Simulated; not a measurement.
## Angle-resolved view of the (100) face of WSi2 (18-atom slab)

How far below the vacuum do the levels of the (100) face of WSi2 (18-atom slab) lie, and where along the normal do they sit? Spin–orbit coupling is left out of the bands unless a step names it.

Main program and level: unnamed code; DFT, PBE, plane-wave PAW, default files, scalar-relativistic.

## Step 1: Starting point

The cell holds 18 atoms: 12 Si and 6 W. Its edges and angles: a = 3.214 Å, b = 7.830 Å, c = 24.035 Å, α = 90.0°, β = 90.0°, γ = 90.0°. It derives from Si2W. How the cell was made: stoichiometric; both faces alike. Regions: L1, 3 atoms (2 Si and 1 W); L2, 3 atoms (2 Si and 1 W); L3, 3 atoms (1 W and 2 Si); mid, 3 atoms (2 Si and 1 W); rest, 6 atoms (2 W and 4 Si). Vacuum lies along c.

## Step 2: Relaxation

The cut or typed positions aren't at rest, and spectra shift with geometry, so the relaxation comes first. 6 atoms are held to stand for the bulk.

File input.yaml:

```yaml
crystal:
  lattice:
    - [3.2138, 0.0, 0.0]
    - [0.0, 7.8299, 0.0]
    - [0.0, 0.0, 24.0345]
  atoms:
    - { symbol: Si, position: [1.0, 0.6653, 0.667145146] }
    - { symbol: Si, position: [1.0, 0.3347, 0.667145146] }
    - { symbol: W, position: [1.0, 1.0, 0.667145146] }
    - { symbol: Si, position: [0.5, 0.8347, 0.600287087] }
    - { symbol: Si, position: [0.5, 0.1653, 0.600287087] }
    - { symbol: W, position: [0.5, 0.5, 0.600287087] }
    - { symbol: Si, position: [1.0, 0.6653, 0.533429029] }
    - { symbol: Si, position: [1.0, 0.3347, 0.533429029] }
    - { symbol: W, position: [1.0, 1.0, 0.533429029] }
    - { symbol: Si, position: [0.5, 0.8347, 0.466570971] }
    - { symbol: Si, position: [0.5, 0.1653, 0.466570971] }
    - { symbol: W, position: [0.5, 0.5, 0.466570971] }
    - { symbol: W, position: [1.0, 1.0, 0.399712913] }
    - { symbol: Si, position: [1.0, 0.6653, 0.399712913] }
    - { symbol: Si, position: [1.0, 0.3347, 0.399712913] }
    - { symbol: Si, position: [0.5, 0.8347, 0.332854854] }
    - { symbol: Si, position: [0.5, 0.1653, 0.332854854] }
    - { symbol: W, position: [0.5, 0.5, 0.332854854] }
kpoints:
  mp_grid: { grid: [10, 4, 1] }
scf:
  occupations: { method: fermi_dirac, width: 0.05 }
  n_extra_bands: 14
hamiltonian:
  xc: pbe
  pseudopotentials: { kind: paw }
output:
  forces: true
  write_potential: true
  volumetric_format: []
relax:
  f_tol: 0.03
  max_steps: 45
  constraints: [{ sites: [6, 7, 8, 9, 10, 11] }]
```

Command:

```bash
dft run input.yaml --threads 4 --pin off --max-ram 14336MiB --backend cpu --events-out ev --progress --plain --runs-dir out
```

Numbers of over 12 decimals in the logs are rounded to 6 here.

The program printed:

```text
scf.n_extra_bands = 14 over 66 filled bands (N_el = 132.0): the run solves 80 bands
Engine: dft, x86_64-unknown-linux-gnu
Pseudopotentials: kind: paw
Pseudopotential: Si, paw, valence charge 4, recommended cutoff 420 eV (normal), Si.paw
Pseudopotential: W, paw, valence charge 14, recommended cutoff 420 eV (normal), W.paw
Functional definition: PBE
  parameter kappa = 0.804
  parameter beta = 0.066725
  exchange = pbe_x(kappa = kappa, mu = beta*pi^2/3)
  correlation = pbe_c(beta = beta)
Crystal: 18 atoms, lattice volume = 604.798 Å³
Basis set: ecut = 420 eV, 11853 PW (Γ), exchange–correlation on 48×108×324 points (8 copies of the dense FFT grid, shifted against one another)
Bands: 80, of which v1, the nominal top of the filled ones, is band 66 counted from 1 (65 counted from 0)
Symmetry: 8 space group operations
Space group: Pmmn (ITA 59), of the structure as read, at distance tolerance 8.5e-5 Å
k-points: 18 of 40
Non-local potential: Si, projectors of the file, l = 0: 2, l = 1: 2, l = 2: 2
Non-local potential: W, projectors of the file, l = 0: 3, l = 1: 2, l = 2: 2, l = 3: 1
PAW form: soft (Blöchl's): semilocal exchange-correlation on the pseudo side does not see the compensation charge
PAW one-centre angular grid: Si, 110 points (default); XC on 64 Gauss nodes
PAW one-centre angular grid: W, 590 points (default); XC on 64 Gauss nodes
Initial density: superposition of atomic densities (neutral atoms: chi_scale 0, normalization atom), corrected by the library's trained network
Initial wavefunctions: pseudopotential atomic-orbital guess
Functional: x = pbe(κ = 0.804, μ = 0.219515), c = pbe(β = 0.066725)
SCF iter   1: F=—  HF=-69936.012086 eV  |F-HF|=—  |Δ(HF+E_count)|=         —  Δρ=4.72e-3  dr2=4.10e-1  ethr=1.77e-3  ⟨swp⟩=10.3  Hψ=8108  notcnv=0  defer=22
preconditioner: auto → LDOS  [metal: Δε(μ)=0.026 eV  Ē_g=6.267 eV  σ=0.050 eV  W_gap=0.13  n_scr=86 (ndim 8)  ℏωp=13.8 eV  f_vac=0.501  D(μ)=8.82/eV (n_scr^D=36)  β→1.0]
SCF iter   2: F=—  HF=-69935.991635 eV  |F-HF|=—  |Δ(HF+E_count)|=   2.05e-2  Δρ=2.81e-3  dr2=1.38e-1  ethr=3.10e-4  ⟨swp⟩=3.7  Hψ=2703  notcnv=0  defer=64
SCF iter   3: F=—  HF=-69935.972643 eV  |F-HF|=—  |Δ(HF+E_count)|=   1.90e-2  Δρ=8.76e-4  dr2=1.63e-2  ethr=1.05e-4  ⟨swp⟩=3.3  Hψ=3019  notcnv=0  defer=64
SCF iter   4: F=—  HF=-69935.970826 eV  |F-HF|=—  |Δ(HF+E_count)|=   1.82e-3  Δρ=2.59e-4  dr2=1.34e-3  ethr=1.24e-5  ⟨swp⟩=2.5  Hψ=2381  notcnv=0  defer=64
SCF iter   5: F=—  HF=-69935.971012 eV  |F-HF|=—  |Δ(HF+E_count)|=   1.86e-4  Δρ=1.16e-4  dr2=1.48e-4  ethr=1.02e-6  ⟨swp⟩=2.3  Hψ=2241  notcnv=0  defer=64
SCF iter   6: F=—  HF=-69935.971133 eV  |F-HF|=—  |Δ(HF+E_count)|=   1.21e-4  Δρ=4.27e-5  dr2=2.35e-5  ethr=1.12e-7  ⟨swp⟩=3.2  Hψ=2851  notcnv=0  defer=64
SCF iter   7: F=-69935.971157 eV  HF=-69935.971153 eV  |F-HF|=4.18e-6  |Δ(HF+E_count)|=   2.01e-5  Δρ=1.64e-5  dr2=1.72e-6  ethr=1.70e-8  ⟨swp⟩=15.2  Hψ=16305  notcnv=0
SCF 1 converged in 7 iterations: F = -69935.971157 eV  dr2 = 1.72e-6
  greatest PAW one-centre occupation: 1.000 electrons in one spin orbital (limit 2), on the W atom at site 17 (counted from 0), in its partial waves of l = 0
relax step   1: F+E_penalty+E_count = -69935.97115723 eV  Δ(F+E_penalty+E_count) = +0.000e0 eV  max|allowed force component| = 1.661e0 eV/Å  Δτ_max = 0.0000 Å  (7 SCF iters, dr2 threshold 2.25e-5 eV, accepted)
Initial density: handed on by an earlier stage of this run
Initial wavefunctions: those handed on with the density
iter 1 solved again at ethr=8.76e-4 eV; its pass at ethr=3.10e-3 eV (dr2=1.16e0 eV) is discarded
SCF iter   1: F=—  HF=-69936.440091 eV  |F-HF|=—  |Δ(HF+E_count)|=         —  Δρ=8.26e-3  dr2=1.21e0  ethr=8.76e-4  ⟨swp⟩=2.0  Hψ=5808  notcnv=0  defer=61
preconditioner: auto → LDOS  [metal: Δε(μ)=0.037 eV  Ē_g=6.374 eV  σ=0.050 eV  W_gap=0.18  n_scr=86 (ndim 8)  ℏωp=13.8 eV  f_vac=0.507  D(μ)=11.65/eV (n_scr^D=54)  β→1.0]
SCF iter   2: F=—  HF=-69936.318376 eV  |F-HF|=—  |Δ(HF+E_count)|=   1.22e-1  Δρ=4.55e-3  dr2=3.72e-1  ethr=8.76e-4  ⟨swp⟩=3.9  Hψ=3019  notcnv=0  defer=61
SCF iter   3: F=—  HF=-69936.270835 eV  |F-HF|=—  |Δ(HF+E_count)|=   4.75e-2  Δρ=1.20e-3  dr2=2.17e-2  ethr=2.82e-4  ⟨swp⟩=3.1  Hψ=2794  notcnv=0  defer=68
SCF iter   4: F=—  HF=-69936.268011 eV  |F-HF|=—  |Δ(HF+E_count)|=   2.82e-3  Δρ=4.15e-4  dr2=1.12e-3  ethr=1.64e-5  ⟨swp⟩=3.3  Hψ=3101  notcnv=0  defer=68
SCF iter   5: F=—  HF=-69936.268793 eV  |F-HF|=—  |Δ(HF+E_count)|=   7.82e-4  Δρ=2.14e-4  dr2=3.16e-4  ethr=8.49e-7  ⟨swp⟩=2.2  Hψ=2400  notcnv=0  defer=68
SCF iter   6: F=—  HF=-69936.269044 eV  |F-HF|=—  |Δ(HF+E_count)|=   2.51e-4  Δρ=9.88e-5  dr2=6.13e-5  ethr=2.39e-7  ⟨swp⟩=2.4  Hψ=2380  notcnv=0  defer=68
SCF iter   7: F=-69936.269120 eV  HF=-69936.269123 eV  |F-HF|=2.88e-6  |Δ(HF+E_count)|=   7.97e-5  Δρ=3.67e-5  dr2=1.64e-5  ethr=4.65e-8  ⟨swp⟩=15.8  Hψ=16617  notcnv=0
SCF 2 converged in 7 iterations: F = -69936.269120 eV  dr2 = 1.64e-5
  greatest PAW one-centre occupation: 1.000 electrons in one spin orbital (limit 2), on the W atom at site 11 (counted from 0), in its partial waves of l = 0
relax step   2: F+E_penalty+E_count = -69936.26912045 eV  Δ(F+E_penalty+E_count) = -2.980e-1 eV  max|allowed force component| = 1.043e0 eV/Å  Δτ_max = 0.1961 Å  (7 SCF iters, dr2 threshold 1.00e-4 eV, accepted)
SCF iter   1: F=—  HF=-69936.399912 eV  |F-HF|=—  |Δ(HF+E_count)|=         —  Δρ=3.69e-3  dr2=2.74e-1  ethr=1.84e-3  ⟨swp⟩=4.2  Hψ=2861  notcnv=0  defer=68
preconditioner: auto → LDOS  [metal: Δε(μ)=0.023 eV  Ē_g=6.286 eV  σ=0.050 eV  W_gap=0.11  n_scr=86 (ndim 8)  ℏωp=13.8 eV  f_vac=0.501  D(μ)=10.25/eV (n_scr^D=44)  β→1.0]
SCF iter   2: F=—  HF=-69936.388477 eV  |F-HF|=—  |Δ(HF+E_count)|=   1.14e-2  Δρ=2.17e-3  dr2=9.90e-2  ethr=2.07e-4  ⟨swp⟩=3.2  Hψ=3244  notcnv=0  defer=66
SCF iter   3: F=—  HF=-69936.368977 eV  |F-HF|=—  |Δ(HF+E_count)|=   1.95e-2  Δρ=7.35e-4  dr2=1.35e-2  ethr=7.50e-5  ⟨swp⟩=2.3  Hψ=2487  notcnv=0  defer=66
SCF iter   4: F=—  HF=-69936.367699 eV  |F-HF|=—  |Δ(HF+E_count)|=   1.28e-3  Δρ=2.44e-4  dr2=1.60e-3  ethr=1.02e-5  ⟨swp⟩=2.2  Hψ=2192  notcnv=0  defer=66
SCF iter   5: F=—  HF=-69936.367678 eV  |F-HF|=—  |Δ(HF+E_count)|=   2.09e-5  Δρ=9.93e-5  dr2=9.52e-5  ethr=1.21e-6  ⟨swp⟩=2.0  Hψ=2026  notcnv=0  defer=66
SCF iter   6: F=-69936.367733 eV  HF=-69936.367711 eV  |F-HF|=2.16e-5  |Δ(HF+E_count)|=   3.35e-5  Δρ=4.80e-5  dr2=9.25e-6  ethr=5.15e-8  ⟨swp⟩=15.6  Hψ=17116  notcnv=0
SCF 3 converged in 6 iterations: F = -69936.367733 eV  dr2 = 9.25e-6
relax step   3: F+E_penalty+E_count = -69936.36773293 eV  Δ(F+E_penalty+E_count) = -9.861e-2 eV  max|allowed force component| = 1.631e-1 eV/Å  Δτ_max = 0.0814 Å  (6 SCF iters, dr2 threshold 6.79e-5 eV, accepted)
[...]
relax step   4: F+E_penalty+E_count = -69936.37360988 eV  Δ(F+E_penalty+E_count) = -5.877e-3 eV  max|allowed force component| = 5.761e-2 eV/Å  Δτ_max = 0.0095 Å  (5 SCF iters, dr2 threshold 1.66e-6 eV, accepted)
SCF iter   1: F=—  HF=-69936.375945 eV  |F-HF|=—  |Δ(HF+E_count)|=         —  Δρ=6.53e-4  dr2=1.21e-2  ethr=2.38e-5  ⟨swp⟩=2.3  Hψ=2757  notcnv=0  defer=66
preconditioner: auto → LDOS  [metal: Δε(μ)=0.052 eV  Ē_g=6.314 eV  σ=0.050 eV  W_gap=0.25  n_scr=86 (ndim 8)  ℏωp=13.8 eV  f_vac=0.503  D(μ)=10.84/eV (n_scr^D=52)  β→1.0]
SCF iter   2: F=—  HF=-69936.375085 eV  |F-HF|=—  |Δ(HF+E_count)|=   8.60e-4  Δρ=4.05e-4  dr2=3.12e-3  ethr=9.14e-6  ⟨swp⟩=2.3  Hψ=2371  notcnv=0  defer=66
SCF iter   3: F=—  HF=-69936.374725 eV  |F-HF|=—  |Δ(HF+E_count)|=   3.60e-4  Δρ=8.16e-5  dr2=1.72e-4  ethr=2.36e-6  ⟨swp⟩=2.6  Hψ=2410  notcnv=0  defer=66
SCF iter   4: F=—  HF=-69936.374720 eV  |F-HF|=—  |Δ(HF+E_count)|=   4.85e-6  Δρ=2.45e-5  dr2=1.07e-5  ethr=1.30e-7  ⟨swp⟩=2.1  Hψ=1994  notcnv=0  defer=66
SCF iter   5: F=—  HF=-69936.375089 eV  |F-HF|=—  |Δ(HF+E_count)|=   3.68e-4  Δρ=1.02e-5  dr2=4.54e-7  ethr=8.11e-9  ⟨swp⟩=2.4  Hψ=2355  notcnv=0  defer=66
SCF iter   6: F=—  HF=-69936.375090 eV  |F-HF|=—  |Δ(HF+E_count)|=   1.29e-6  Δρ=4.56e-6  dr2=1.13e-7  ethr=7.58e-11  ⟨swp⟩=13.5  Hψ=13333  notcnv=0
SCF iter   7: F=-69936.375091 eV  HF=-69936.375090 eV  |F-HF|=7.36e-8  |Δ(HF+E_count)|=   2.76e-7  Δρ=1.81e-6  dr2=1.90e-8  ethr=7.58e-11  ⟨swp⟩=12.3  Hψ=11903  notcnv=0
SCF 5 converged in 7 iterations: F = -69936.375091 eV  dr2 = 1.90e-8
relax step   5: F+E_penalty+E_count = -69936.37509053 eV  Δ(F+E_penalty+E_count) = -1.481e-3 eV  max|allowed force component| = 1.429e-2 eV/Å  Δτ_max = 0.0111 Å  (7 SCF iters, accepted)
NSCF: frozen V_eff on 18 k-points
the band table was solved once a step of the walk had ended and its energy, with any forces and stress, was formed, with the checks that follow a solve (8635 applications of the Hamiltonian). They found nothing against the state; the energy, forces and stress were not computed again (output.eigenvalues in the input reference)
WARN: The output density's exchange-correlation potential varies sharply where the density is thin. Do not read a vacuum level from v_tot or v_xc, or from such a field of the output density. On a cell that repeats whose density bears no net charge and no dipole along the vacuum's axis use v_es (v_loc + v_h of the components); under efield.dipole_correction with no amplitude use v_es + v_field, which holds any externa [...]
SCF converged after 7 iterations
Free energy (F): -69936.375091 eV
Harris-Foulkes:  -69936.375090 eV  (|F-HF|=7.36e-8)
Internal energy: -69936.290319 eV  (E = F + TS)
E sigma→0 (E₀):  -69936.332705 eV
Entropy (-TS):   -0.084772 eV (-4.710 meV/atom)
Fermi energy:    3.665339 eV
--- Per-component energies (eV) ---
  E_band       = -2127.355740
  E_kinetic    = 3217.767404
  E_local      = -97265.674601  (includes V_loc(G=0)·N_el)
  E_nonlocal   = 309.132304
  E_hartree    = 47201.764431
  E_xc         = -2276.360266
  E_vxc        = -2010.695414  (∫ρ·V_xc dr)
  E_paw        = -57528.298909  (= ΣΔE_a)
  E_vpaw       = -781.409858  (= ΣTr[D̂ρ^β])
  E_aug_tail   = -0.000332  (compensation charges beyond the density's cutoff)
  E_ewald      = 36405.379650
  E_smearing   = -0.084772  (= −TS)
  E_closure    = -0.000000  (closes the sum)
  Σ components = -69936.375091   (vs F -69936.375091, Δ=0.00e0)
--- Forces (eV/Å), atoms counted from 1 ---
  atom   1  Si     0.00000000    -0.01428948    -0.01273789
  atom   2  Si    -0.00000000     0.01428948    -0.01273789
  atom   3  W      0.00000000     0.00000000    -0.00072391
  atom   4  Si     0.00000000    -0.00275943     0.00453833
  atom   5  Si     0.00000000     0.00275943     0.00453833
  atom   6  W      0.00000000     0.00000000     0.01241525
  atom   7  Si     0.00000000     0.23897567     0.14513779
  atom   8  Si     0.00000000    -0.23897567     0.14513779
  atom   9  W     -0.00000000     0.00000000    -0.13695311
  atom  10  Si     0.00000000    -0.23897567    -0.14513779
  atom  11  Si     0.00000000     0.23897567    -0.14513779
  atom  12  W      0.00000000     0.00000000     0.13695311
  atom  13  W      0.00000000     0.00000000    -0.01241525
  atom  14  Si     0.00000000     0.00275943    -0.00453833
  atom  15  Si     0.00000000    -0.00275943    -0.00453833
  atom  16  Si    -0.00000000     0.01428948     0.01273789
  atom  17  Si     0.00000000    -0.01428948     0.01273789
  atom  18  W      0.00000000     0.00000000     0.00072391
  max |Σ_I F_I| component: 3.12e-17 eV/Å
--- Band table (eV; the first three rows and the last of 18) ---
  k-point 0: bands = [... 62 lower, 3.2307, 3.7124, 3.9253, 4.0122, 4.0139, 4.1215, 4.6083, 4.6552, ... 10 higher]
  k-point 1: bands = [... 62 lower, 3.3374, 3.3425, 3.7506, 3.9311, 4.3706, 4.5447, 4.6214, 4.6985, ... 10 higher]
  k-point 2: bands = [... 62 lower, 3.3479, 3.3479, 3.7310, 3.7310, 4.5639, 4.5639, 4.7226, 4.7226, ... 10 higher]
  k-point 17: bands = [... 62 lower, 3.1794, 3.1794, 3.9264, 3.9264, 3.9950, 3.9950, 4.1776, 4.1776, ... 10 higher]
--- Relaxed structure (5 steps of the walk, 5 accepted, 0 SCFs on fresh bases) ---
  F+E_penalty+E_count = -69936.37509053 eV   max|allowed force component| = 1.429e-2 eV/Å
  atoms:
    - { symbol: Si, position: [1.0, 0.673292, 0.667550] }
    - { symbol: Si, position: [1.0, 0.326708, 0.667550] }
    - { symbol: W, position: [1.0, 1.0, 0.662283] }
    - { symbol: Si, position: [0.5, 0.830893, 0.602462] }
    - { symbol: Si, position: [0.5, 0.169107, 0.602462] }
    - { symbol: W, position: [0.5, 0.5, 0.599855] }
    - { symbol: Si, position: [1.0, 0.6653, 0.533429029] }
    - { symbol: Si, position: [1.0, 0.3347, 0.533429029] }
    - { symbol: W, position: [1.0, 1.0, 0.533429029] }
    - { symbol: Si, position: [0.5, 0.8347, 0.466571] }
    - { symbol: Si, position: [0.5, 0.1653, 0.466571] }
    - { symbol: W, position: [0.5, 0.5, 0.466571] }
    - { symbol: W, position: [1.0, 1.0, 0.400145] }
    - { symbol: Si, position: [1.0, 0.669107, 0.397538] }
    - { symbol: Si, position: [1.0, 0.330893, 0.397538] }
    - { symbol: Si, position: [0.5, 0.826708, 0.332450] }
    - { symbol: Si, position: [0.5, 0.173292, 0.332450] }
    - { symbol: W, position: [0.5, 0.5, 0.337717] }
```

Run time: 2.9 min. Hardware: 4 threads of AMD EPYC (Zen 3), shared host; peak memory 1.7 GiB; 10 min of CPU time.

The steps of the relaxation:

```tsv
step	energy less that of the first step (eV)	largest force component (eV/Å)
1	0.0000	1.6609
2	-0.2980	1.0426
3	-0.3966	0.1631
4	-0.4025	0.0576
5	-0.4039	0.0143
```

The run keeps the 8 symmetry operations that it works with, so distortions that break them were not tested.

The atoms that moved most (Å):

```tsv
atom	dx	dy	dz	length
W3	0.000	0.000	-0.117	0.117
W18	0.000	0.000	0.117	0.117
Si2	0.000	-0.063	0.010	0.063
Si17	0.000	0.063	-0.010	0.063
Si1	0.000	0.063	0.010	0.063
Si16	0.000	-0.063	-0.010	0.063
Si15	0.000	-0.030	-0.052	0.060
Si14	0.000	0.030	-0.052	0.060
```

Numbers from this step:

```yaml
free_energy: -69936.3751 eV
energy_at_zero_smearing: -69936.3327 eV
smearing_term_ts: 0.08477 eV
fermi_energy: 3.665 eV
symmetry_operations: 8
work_function_upper_face: 4.913 eV
work_function_lower_face: 4.913 eV
```

The relaxation ends 22 meV an atom lower, with a largest force component of 0.014 eV/Å on the free atoms.

(Continued in part 2 of 3.)

[Logs are printed without paths, hosts, clocks, repeated set-up lines and the standing remarks that a program may print on its own settings, such as how far it seeks lower states.]

[Hosts, paths, dates, database ids (printed as entryN), source tags and the programs' standing remarks are cut or masked in the printed files.]

[Maps of the electrostatic potential energy from the program leave out the sawtooth potential of an applied field or a dipole correction, so their vacuum need not be flat; work functions include it.]
